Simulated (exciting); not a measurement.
Consider ZrO2 (Cubic zirconia), space group Fm-3m.

```xyz
3
Lattice="0.0000 2.5350 2.5350 2.5350 0.0000 2.5350 2.5350 2.5350 0.0000" Properties=species:S:1:pos:R:3 pbc="T T T"
Zr    0.0000    0.0000    0.0000
O     3.8025    3.8025    3.8025
O     1.2675    1.2675    1.2675
```

Absorber: atom 2, with 4 Zr at 2.20 Å (tetrahedral, site symmetry -43m). Method: exciting, all-electron LAPW+lo, PBE, exchange and screened direct term (singlet BSE), 5×5×5 shifted k points, 19 conduction bands, |G+q| up to 3 bohr⁻¹, full RPA screening with nempty = 39, Lorentzian half width 0.45 eV.

The database entry behind the starting cell differs from later determinations by our own check (about 0.5 % short), so it need not match the best structure at ambient conditions.

Predict the O K near-edge structure at this level.

Bound core exciton? Yes on this mesh: the first bright state (over 5 % of the brightest) lies at -0.51 eV from the Kohn–Sham onset and at -0.60 eV from the lowest bare transition of its own mesh. Maxima (height): -0.5 eV (0.80), 2.4 eV (1.00), 5.6 eV (0.29), 10.0 eV (0.45), 12.4 eV (0.41) and 22.1 eV (0.33).

Energy from the Kohn–Sham onset, core level to the lowest empty state found on the meshes used; Im ε in relative units:

```
E (eV)  Im ε
  -4.0  0.02
  -3.5  0.03
  -3.0  0.04
  -2.5  0.06
  -2.0  0.09
  -1.5  0.16
  -1.0  0.38
  -0.5  0.80
   0.0  0.48
   0.5  0.33
   1.0  0.26
   1.5  0.33
   2.0  0.72
   2.5  0.99
   3.0  0.83
   3.5  0.61
   4.0  0.44
   4.5  0.32
   5.0  0.27
   5.5  0.29
   6.0  0.27
   6.5  0.22
   7.0  0.18
   7.5  0.15
   8.0  0.13
   8.5  0.13
   9.0  0.16
   9.5  0.31
  10.0  0.45
  10.5  0.40
  11.0  0.35
  11.5  0.32
  12.0  0.38
  12.5  0.40
  13.0  0.34
  13.5  0.28
  14.0  0.25
  14.5  0.25
  15.0  0.25
  15.5  0.24
  16.0  0.22
  16.5  0.19
  17.0  0.17
  17.5  0.15
  18.0  0.13
  18.5  0.13
  19.0  0.16
  19.5  0.18
  20.0  0.21
  20.5  0.24
  21.0  0.28
  21.5  0.30
  22.0  0.33
  22.5  0.30
  23.0  0.23
  23.5  0.18
  24.0  0.15
```

Binding energies aren't converged on 125 k points. Exchange and the short-range direct term aren't converged in the kernel cutoff. The zero comes from the unshifted 5×5×5 ground-state mesh; it is exact only where the band minimum lies on that mesh. The structure is a published determination, not relaxed.

Wall times in the study that this comes from, which may hold more runs than are used here (exciting, PBE, LAPW, ZrO2, 3 atoms, k-mesh 5×5×5), on shared hosts:

| run | empty bands | hardware | runs | wall time |
| --- | --- | --- | --- | --- |
| SCF | – | 4 MPI ranks of Arm Neoverse V1 | 2 | 20 to 26 s each |
| core-level BSE | 19 | 4 MPI ranks of Arm Neoverse V1 | 2 | 12 to 16 min each |
| independent-particle core spectrum, from stored matrix elements | 19 | 4 threads of Arm Neoverse V1 | 1 | 1.5 s |
| core-level BSE without the direct term, from stored matrix elements | 19 | 4 threads of Arm Neoverse V1 | 1 | 52 s |
| core-level BSE without exchange, from stored matrix elements | 19 | 4 threads of Arm Neoverse V1 | 1 | 52 s |

Each time is that of one step. Some steps read the files of earlier runs, which need not all be listed here.

[Banner, clock and machine lines of the logs are left out without a mark of their own.]

[Logs are printed without paths, hosts, clocks, repeated set-up lines and the standing remarks that a program may print on its own settings, such as how far it seeks lower states.]

[Hosts, paths, dates, database ids (printed as entryN), source tags and the programs' standing remarks are cut or masked in the printed files.]
